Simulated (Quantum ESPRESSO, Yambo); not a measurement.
# A GW run on Al2O3 (Corundum) in Yambo, with inputs changed

A base run on Al2O3 (Corundum), then changed inputs.

Program: Yambo 5.3.0. Level of theory: PBE and many-body steps on it, plane waves. Results are calculated unless marked as measured.

Report form: the programs' logs are mostly left out.

**1. Starting point**

Symmetry: R-3c, No. 167, trigonal system. Conventional cell: a = 4.760 Å, b = 4.760 Å, c = 12.996 Å, α = 90.00°, β = 90.00°, γ = 120.00°. Nearest to Al lie 6 O at 1.85 to 1.97 Å. O has 4 Al at 1.85 to 1.97 Å nearest. Farther neighbours and most contacts between anions are not listed.

Structure file:

```xyz
10
Lattice="2.3802 1.3742 4.3319 -2.3802 1.3742 4.3319 0.0000 -2.7485 4.3319" Properties=species:S:1:pos:R:3 pbc="T T T"
Al    0.0000    0.0000    4.5765
Al    0.0000    0.0000    1.9213
Al    0.0000    0.0000    8.4191
Al    0.0000    0.0000   11.0743
O    -0.9203    1.3742    7.5808
O    -0.7300   -1.4841    7.5808
O     1.6503    0.1099    7.5808
O     0.9203   -1.3742    5.4148
O     0.7300    1.4841    5.4148
O    -1.6503   -0.1099    5.4148
```

The cell and positions come from the Crystallography Open Database and are kept as given unless a step says otherwise.

**2. Base**

This step: Yambo 5.3.0; G0W0 on PBE, plane waves, norm-conserving pseudopotentials.

G0W0 replaces the xc potential by the self-energy, built once from these orbitals. Only a window of levels is corrected, while the sums run over the empty bands that the input names.

Input file gw2.in:

```
HF_and_locXC
gw0
dyson
ppa
em1d
rim_cut
RandQpts= 1000000
RandGvec= 1 RL
EXXRLvcs= 72 Ry
VXCRLvcs= 288 Ry
Chimod= "HARTREE"
% BndsRnXp
 1 | 168 |
%
NGsBlkXp= 10 Ry
% LongDrXp
 1 | 1 | 1 |
%
% GbndRnge
 1 | 168 |
%
DysSolver= "n"
ExtendOut
PPAPntXp= 27.21138 eV
% QPkrange
 1 | 1 | 23 | 26 |
%
```

On the command line:

```sh
$ OMP_NUM_THREADS=1 mpirun -n 4 yambo -F gw2.in -J gw2 -C gw2 > gw2.log
```

It took 8.5 min on 4 MPI ranks of Arm Neoverse V1, shared host; peak memory 3.2 GiB; 34 min of CPU time.

Numbers from this step:

```yaml
g0w0_gap_on_the_points_computed: 8.455 eV
starting_gap_on_the_mesh: 6.266 eV
k_of_the_valence_top: 0, 0, 0
k_of_the_conduction_bottom: 0, 0, 0
least_direct_g0w0_gap_on_the_computed_points: 8.455 eV
z_at_the_valence_top: 0.8182
z_at_the_conduction_bottom: 0.8537
```

The gap on the mesh goes from 6.27 eV to 8.45 eV, a correction of +2.19 eV.

**3. Pole fitted at another frequency**

Input file gw6.in:

```
HF_and_locXC
gw0
dyson
ppa
em1d
rim_cut
RandQpts= 1000000
RandGvec= 1 RL
EXXRLvcs= 72 Ry
VXCRLvcs= 288 Ry
Chimod= "HARTREE"
% BndsRnXp
 1 | 168 |
%
NGsBlkXp= 10 Ry
% LongDrXp
 1 | 1 | 1 |
%
% GbndRnge
 1 | 168 |
%
DysSolver= "n"
ExtendOut
PPAPntXp= 10 eV
% QPkrange
 1 | 1 | 23 | 26 |
%
```

On the command line:

```sh
$ OMP_NUM_THREADS=1 mpirun -n 4 yambo -F gw6.in -J gw6 -C gw6 > gw6.log
```

Wall time 8.1 min (4 MPI ranks); peak memory 3.2 GiB; 32 min of CPU time.

Numbers from this step:

```yaml
g0w0_gap_on_the_points_computed: 8.424 eV
starting_gap_on_the_mesh: 6.266 eV
k_of_the_valence_top: 0, 0, 0
k_of_the_conduction_bottom: 0, 0, 0
least_direct_g0w0_gap_on_the_computed_points: 8.424 eV
z_at_the_valence_top: 0.8045
z_at_the_conduction_bottom: 0.8436
```

Against G0W0 in Yambo (4×4×4 mesh, 168 bands, screening to 136.1 eV, Godby-Needs plasmon pole), the gap moves by −0.031 eV.

**4. Exchange cutoff**

Input file gw7.in:

```
HF_and_locXC
gw0
dyson
ppa
em1d
rim_cut
RandQpts= 1000000
RandGvec= 1 RL
EXXRLvcs= 18 Ry
VXCRLvcs= 288 Ry
Chimod= "HARTREE"
% BndsRnXp
 1 | 168 |
%
NGsBlkXp= 10 Ry
% LongDrXp
 1 | 1 | 1 |
%
% GbndRnge
 1 | 168 |
%
DysSolver= "n"
ExtendOut
PPAPntXp= 27.21138 eV
% QPkrange
 1 | 1 | 23 | 26 |
%
```

On the command line:

```sh
$ OMP_NUM_THREADS=1 mpirun -n 4 yambo -F gw7.in -J gw7,gw2_W -C gw7 > gw7.log
```

The job ended after 49 s (4 MPI ranks; peak memory 3.1 GiB).

This step gave:

```yaml
g0w0_gap_on_the_points_computed: 8.122 eV
starting_gap_on_the_mesh: 6.266 eV
k_of_the_valence_top: 0, 0, 0
k_of_the_conduction_bottom: 0, 0, 0
least_direct_g0w0_gap_on_the_computed_points: 8.122 eV
z_at_the_valence_top: 0.8182
z_at_the_conduction_bottom: 0.8537
```

**5. Side by side**

Times are wall times on 4 MPI ranks of Arm Neoverse V1, shared host, good to a factor of about two.

| run | mesh | bands | screening cutoff (eV) | DFT gap (eV) | gap on the mesh (eV) | direct (eV) | time |
| --- | --- | --- | --- | --- | --- | --- | --- |
| base | 4×4×4 | 168 | 136.1 | 6.266 | 8.455 | 8.455 | 8.5 min |
| pole fitted at another frequency | 4×4×4 | 168 | 136.1 | 6.266 | 8.424 | 8.424 | 8.1 min |
| exchange cutoff | 4×4×4 | 168 | 136.1 | 6.266 | 8.122 | 8.122 | 49 s |

**6. Results**

```json
{"base": "8.455 eV", "pole fitted at another frequency": "8.424 eV", "exchange cutoff": "8.122 eV", "known limits": "not at the basis limit"}
```

**Reading.** Pole fitted at another frequency: −0.031 eV against base (keys changed: PPAPntXp). Exchange cutoff: −0.332 eV against base (keys changed: EXXRLvcs). Bands and cutoff are finite, so the gap is not at the basis limit. The miss can reach some tenths of an eV and take either sign; the mesh is an error of its own. In the G0W0 runs levels were corrected at 1 k point alone, so a gap called «on the mesh» is the least over those, and an edge elsewhere would be missed.

[Paths, hosts, dates, memory and timing lines, banners, echoed tables and standing remarks are left out of the program output.]

[Logs are printed without paths, hosts, clocks, repeated set-up lines and the standing remarks that a program may print on its own settings, such as how far it seeks lower states.]

[Runs of the session that timed out or met a known fault of the program may be left out.]

[Hosts, paths, dates, database ids (printed as entryN), source tags and the programs' standing remarks are cut or masked in the printed files.]

[This study's Quantum ESPRESSO runs used version 7.5.]
